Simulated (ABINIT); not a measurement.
Planning a run of ABINIT 10.8.3.22 (patched build) on TaAgO3 (Pm-3m). The input:

```
acell 3*1.0 Angstrom
rprim 
  3.999370000000 0.000000000000 0.000000000000
  0.000000000000 3.999370000000 0.000000000000
  0.000000000000 0.000000000000 3.999370000000
ntypat 3
znucl 73 47 8
natom 5
typat 1 2 3 3 3
xred 
  0.000000000000 0.000000000000 0.000000000000
  0.500000000000 0.500000000000 0.500000000000
  0.000000000000 0.000000000000 0.500000000000
  0.000000000000 0.500000000000 0.000000000000
  0.500000000000 0.000000000000 0.000000000000
pp_dirpath "pseudos"
pseudos "Ta.upf, Ag.upf, O.upf"
ecut 37
ngkpt 2 2 2
nshiftk 1
shiftk 0 0 0
kptopt 1
chksymbreak 0
iscf -2
irdden 1
istwfk *1
nband 50
nbdbuf 4
tolwfr 1e-09
nstep 60
prtvol 0
indata_prefix "in"
outdata_prefix "out"
tmpdata_prefix "tmp"
```

```sh
abinit run.abi > log
```

Question: Estimate wall time and host memory on 1 MPI rank of Arm Neoverse V1, shared host.

It took 21 s; on shared hardware allow 11 s to 43 s. Peak host memory was 0.08 GiB.

[Paths, hosts, dates, memory and timing lines, banners, echoed tables and standing remarks are left out of the program output.]

[Logs are printed without paths, hosts, clocks, repeated set-up lines and the standing remarks that a program may print on its own settings, such as how far it seeks lower states.]

[Runs of the session that timed out or met a known fault of the program may be left out.]

[Hosts, paths, dates, database ids (printed as entryN), source tags and the programs' standing remarks are cut or masked in the printed files.]

[G0W0 gaps are taken among the corrected bands and points alone; a level outside them can change the order at an edge.]

[Where the unnamed code stands beside ABINIT at settings called matched, ABINIT's density can come from a denser mesh and the files from another edition; pairs whose starting gaps differed by over 0.03 eV were left out, so agreement reads better than it is.]
